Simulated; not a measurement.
Entries from a set of simulations; values are calculated unless marked as measured.

```
Lattice dynamics of CoSi2 (Fm-3m)
1.0
     0.00000    2.65628    2.65628
     2.65628    0.00000    2.65628
     2.65628    2.65628    0.00000
Co Si
1 2
Direct
  0.00000 0.00000 0.00000
  0.25000 0.25000 0.25000
  0.75000 0.75000 0.75000
# method: DFT PBEsol, scalar-relativistic, plane waves, PAW; PAW set soft_1
# program: unnamed code
# settings of one run: cutoff 420 eV, 16×16×16 k-mesh, 4×4×4 q-mesh, Methfessel-Paxton occupations, smearing width 0.2 eV, PAW set soft 1
# cost: 4 runs, 10 min in all on 4 threads of Arm Neoverse V1, shared host (the runs of this entry)
# notes: The database entry behind the starting cell differs from later determinations by our own check (0.1 to 0.3 % short, probably kX units). This run has no spin polarisation, although Co can carry a moment. With no gap, or one that is small against the smearing, the frequencies hang on the k mesh and the smearing, most of all near Kohn anomalies. The phonon runs are without spin polarisation, although the cell has an odd electron count. The PAW files were made for PBE and serve the other functionals too. These are harmonic frequencies at zero temperature: anharmonic shifts, linewidths and thermal expansion are left out.
# space group after relaxation (within 0.01 Å): Fm-3m
# volume per atom: 12.5 Å³
# electronic character: no gap on this mesh
# highest optical mode at the zone centre (no LO-TO term): 343 cm⁻¹
# lowest optical zone-centre mode: 342 cm⁻¹
# lowest mode on the q mesh (acoustic modes at Γ apart): 86.7 cm⁻¹
# highest frequency on the path or at a solved wavevector: 398 cm⁻¹
# zero-point energy per atom: 53.8 meV
# heat capacity at 300 K: 21.1 J/(mol atoms K)
# vibrational entropy at 300 K: 20.5 J/(mol atoms K)
# Debye temperature (second moment): 562 K
# imaginary modes on the 4×4×4 q mesh: none
```

[Logs are printed without paths, hosts, clocks, repeated set-up lines and the standing remarks that a program may print on its own settings, such as how far it seeks lower states.]

[Hosts, paths, dates, database ids (printed as entryN), source tags and the programs' standing remarks are cut or masked in the printed files.]
